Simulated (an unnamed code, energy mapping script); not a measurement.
# Spin model of NaNiO2 from collinear orders, part 3 of 3

How strongly do the moments of NaNiO2 couple under PBE+U (1.2 eV)? The plan is to run several orders and fit a Heisenberg model.

PBE with U = 1.2 eV on Ni d, ortho-atomic projectors; plane waves, U on orthogonalised atomic orbitals unless named otherwise, collinear spin, no spin–orbit coupling.

So far. Step 8 (Parallel start in cell C (8 atoms)): The run ends ferromagnetic. For each magnetic atom its energy differs from the parallel run of the first cell by 0.32 meV, an error that one common reference would have brought in. Step 9 (Compensated +− start in cell C (8 atoms)): The run ends antiferromagnetic, 0.32 meV a magnetic atom below the parallel order of its cell (energies taken at zero occupation width, not the printed F).

## (10) Parallel start in cell D (8 atoms)

The parallel order again, as the reference for this cell.

This run holds the same structure in another cell (a 2.860 → 3.024 Å, b 3.024 → 5.050 Å, c 10.567 → 5.474 Å, α 96.8 → 106.9°, β 90.0 → 90.6°, γ 118.2 → 93.6°).

Contents of input.yaml:

```yaml
crystal:
  lattice:
    - [-2.665, 1.43, 0.0]
    - [2.665, 4.29, 0.0]
    - [-0.707340739, -1.43, -5.235997538]
  atoms:
    - { symbol: Na, position: [0.0, 0.5, 0.5] }
    - { symbol: Na, position: [0.5, 0.0, 0.5] }
    - { symbol: Ni, position: [0.5, 0.5, 0.0], spin: 2.0 }
    - { symbol: Ni, position: [0.0, 0.0, 0.0], spin: 2.0 }
    - { symbol: O, position: [0.4805, 0.2415, 0.205] }
    - { symbol: O, position: [0.9805, 0.7415, 0.205] }
    - { symbol: O, position: [0.5195, 0.7585, 0.795] }
    - { symbol: O, position: [0.0195, 0.2585, 0.795] }
magnetization:
  spin_polarized: true
kpoints:
  mp_grid: { grid: [7, 5, 4] }
hamiltonian:
  xc: pbe
  hubbard:
    sites:
      - { species: Ni, l: d, u_eff: 1.2 }
      - { site: 2, l: d, u_eff: 1.2, starting_ns: [{ spin: up, occupation_matrix: ni2_major }, { spin: down, occupation_matrix: ni2_minor }] }
      - { site: 3, l: d, u_eff: 1.2, starting_ns: [{ spin: up, occupation_matrix: ni2_major }, { spin: down, occupation_matrix: ni2_minor }] }
    projectors: ortho-atomic
    occupation_matrices:
      ni2_major:
        matrix:
          - [0.996, -0.003, 0.0, 0.0, 0.0]
          - [-0.003, 0.987, 0.0, -0.006, 0.0]
          - [0.0, 0.0, 0.702, 0.0, 0.191]
          - [0.0, -0.006, 0.0, 0.992, 0.0]
          - [0.0, 0.0, 0.191, 0.0, 0.871]
      ni2_minor:
        matrix:
          - [0.99, 0.022, 0.0, 0.019, 0.0]
          - [0.022, 0.598, 0.0, -0.31, 0.0]
          - [0.0, 0.0, 0.65, 0.0, 0.252]
          - [0.019, -0.31, 0.0, 0.748, 0.0]
          - [0.0, 0.0, 0.252, 0.0, 0.806]
scf:
  occupations: { method: fermi_dirac, width: 0.05 }
output:
  eigenvalues: true
```

Run with:

```bash
$ dft run input.yaml --threads 4 --pin off --max-ram 8192MiB --backend cpu --events-out ev --progress --plain --runs-dir out
```

Numbers of over 12 decimals in the logs are rounded to 6 here.

The program printed:

```text
[...]
Crystal: 8 atoms, lattice volume = 79.816 Å³
Basis set: ecut = 420 eV, 1557 PW (Γ)
Bands: 50, of which v1, the nominal top of the filled ones, is band 39 counted from 1 (38 counted from 0)
Symmetry: 4 space group operations
[...]
k-points: 71 of 140
[...]
Starting moments: Σ|m| = 4 μB on 2 of 8 sites
[...]
k-point 0 ↑: bands = [... 35 lower, 7.6302, 7.6927, 7.7843, 9.3407, 9.4934, 10.0869, 10.3920, 13.3491, ... 7 higher]
  k-point 1 ↑: bands = [... 35 lower, 7.6579, 7.7268, 7.7946, 9.2969, 9.5306, 10.0327, 10.4215, 14.0692, ... 7 higher]
  k-point 2 ↑: bands = [... 35 lower, 7.6236, 7.6905, 7.8132, 9.2509, 9.5644, 9.9859, 10.4502, 15.5349, ... 7 higher]
  k-point 70 ↓: bands = [... 35 lower, 8.0012, 8.2686, 8.3226, 10.5494, 10.5739, 10.7095, 10.7426, 17.5265, ... 7 higher]
Occupation matrices written to <dir>
[key lines of the parts left out:]
SCF converged after 17 iterations
Magnetization: 2.0000 μB (40.0000 up, 38.0000 down)
Free energy (F): -16920.002878 eV
Fermi energy:    9.520701 eV
```

Elapsed: 11 s, on 4 threads of Arm Neoverse V2, shared host; peak memory 0.74 GiB.

The run ends ferromagnetic. For each magnetic atom its energy differs from the parallel run of the first cell by -0.21 meV, an error that one common reference would have brought in.

## (11) Compensated +− start in cell D (8 atoms)

This order reverses 2 of the 2 neighbours at 2.86 Å, 2 of the 4 neighbours at 3.02 Å and 2 of the 4 neighbours at 5.47 Å, counted for an average magnetic atom.

input.yaml, as its differences from that of step 10:

```diff
@@ -9,3 +9,3 @@
     - { symbol: Ni, position: [0.5, 0.5, 0.0], spin: 2.0 }
-    - { symbol: Ni, position: [0.0, 0.0, 0.0], spin: 2.0 }
+    - { symbol: Ni, position: [0.0, 0.0, 0.0], spin: -2.0 }
     - { symbol: O, position: [0.4805, 0.2415, 0.205] }
@@ -24,3 +24,3 @@
       - { site: 2, l: d, u_eff: 1.2, starting_ns: [{ spin: up, occupation_matrix: ni2_major }, { spin: down, occupation_matrix: ni2_minor }] }
-      - { site: 3, l: d, u_eff: 1.2, starting_ns: [{ spin: up, occupation_matrix: ni2_major }, { spin: down, occupation_matrix: ni2_minor }] }
+      - { site: 3, l: d, u_eff: 1.2, starting_ns: [{ spin: up, occupation_matrix: ni2_minor }, { spin: down, occupation_matrix: ni2_major }] }
     projectors: ortho-atomic
```

The program printed:

```text
[...]
Crystal: 8 atoms, lattice volume = 79.816 Å³
Basis set: ecut = 420 eV, 1557 PW (Γ)
Bands: 50, of which v1, the nominal top of the filled ones, is band 39 counted from 1 (38 counted from 0)
Symmetry: 2 space group operations
[...]
k-points: 71 of 140
[...]
Starting moments: Σ|m| = 4 μB on 2 of 8 sites
[...]
k-point 0 ↑: bands = [... 35 lower, 7.9041, 7.9556, 7.9631, 9.4689, 10.2234, 10.8528, 10.9386, 13.4235, ... 7 higher]
  k-point 1 ↑: bands = [... 35 lower, 7.8720, 7.9402, 8.0789, 9.4629, 10.1822, 10.8564, 10.9542, 14.1429, ... 7 higher]
  k-point 2 ↑: bands = [... 35 lower, 7.8313, 7.9666, 8.1009, 9.4524, 10.1427, 10.8643, 10.9683, 15.5774, ... 7 higher]
  k-point 70 ↓: bands = [... 35 lower, 7.7007, 8.1305, 8.1506, 8.9083, 9.9975, 10.6271, 10.6538, 17.4681, ... 7 higher]
Occupation matrices written to <dir>
[key lines of the parts left out:]
SCF converged after 17 iterations
Magnetization: 0.0000 μB (39.0000 up, 39.0000 down)
Free energy (F): -16919.989748 eV
Fermi energy:    9.528032 eV
```

Wall time 6 s (4 threads); peak memory 0.7 GiB; 23 s of CPU time.

The run ends antiferromagnetic, 6.61 meV a magnetic atom above the parallel order of its cell (energies taken at zero occupation width, not the printed F).

## (12) Mapping onto a Heisenberg model

Each energy difference is a sum of couplings weighted by the pairs that the order reverses. A few near shells are fitted to the differences by least squares. Energies are those extrapolated to zero occupation width, not the free energies F.

Energies from the parallel order of the same cell:

```
                   order  atoms  energy (meV a magnetic atom)  moments (μB)  moments kept as typed  opposed neighbours at 2.86, 3.02, 5.47 Å
      parallel in cell A      8                          0.00          0.77                    yes                                   0, 0, 0
compensated +− in cell A      8                          6.74          0.76                    yes                                   2, 2, 2
      parallel in cell B      8                          0.00          0.77                    yes                                   0, 0, 0
compensated +− in cell B      8                          9.01          0.78                    yes                                   0, 4, 4
      parallel in cell C      8                          0.00          0.77                    yes                                   0, 0, 0
compensated +− in cell C      8                         -0.32          0.77                    yes                                   0, 0, 4
      parallel in cell D      8                          0.00          0.77                    yes                                   0, 0, 0
compensated +− in cell D      8                          6.61          0.77                    yes                                   2, 2, 2
```

Fitted to E = −Σ J e·e over ordered pairs of unit vectors (J > 0 favours parallel moments):

```
 pair  distance (Å)  neighbours  J (meV)
Ni–Ni          2.86           2    0.543
Ni–Ni          3.02           4     1.17
Ni–Ni          5.47           4  -0.0396
```

These orders cannot tell some unfitted shells from fitted ones: the value at 2.86 Å holds J(2.86) + J(5.33) and the value at 3.02 Å holds J(3.02) + J(5.05); other unfitted shells add to the values wholly or in part. No temperature is drawn.

Adding the shell at 5.59 Å gives 0.56, 1.1, -0.023 and -0.033 meV, an exact solve that tests nothing.

Limits of this fit: some orders are gapless and others have a gap.

## (13) Summary of results

* lowest order tried: compensated +− in cell C
* largest fitted value (a combination of shells), Ni–Ni at 3.02 Å: 1.17 meV

**Reading.** Of the orders tried, NaNiO2 prefers the order “compensated +− in cell C” under PBE+U (1.2 eV), with 0 of 2 neighbours at 2.86 Å, 0 of 4 neighbours at 3.02 Å and 4 of 4 neighbours at 5.47 Å opposed. The margin is only 0.32 meV a magnetic atom, within reach of the numerical errors of such runs. The largest fitted value is 1.2 meV, at 3.02 Å. It is a combination of shells that these orders cannot split, so neither its size nor its sign can be laid on that pair alone. The orders also reverse pairs at 5.05, 5.33 and 5.59 Å, which are not fitted, so the fitted values hold their part too. No fitted order reverses the pairs at 5.72 and 6.05 Å, so their coupling is unknown and is set to zero in the model. With 4 differences for 3 couplings the fit misses by 0.066 meV at most, a small part of the spread. In the fitted orders moments change by up to 1.2 % against the parallel run of the same cell, so their size stays put. With a near shell that the orders cannot separate, no temperature is given. The fit is in doubt: some orders are gapless and others have a gap. The couplings are then rough, the small ones most of all.

[Logs and program files are shortened in this print: banners, set-up blocks, solver, clock and traceback lines can be left out without a mark of their own.]

[Logs are printed without paths, hosts, clocks, repeated set-up lines and the standing remarks that a program may print on its own settings, such as how far it seeks lower states.]

[Hosts, paths, dates, database ids (printed as entryN), source tags and the programs' standing remarks are cut or masked in the printed files.]

[Where a cell is said to come from a database of computed structures, the database is the Materials Project.]
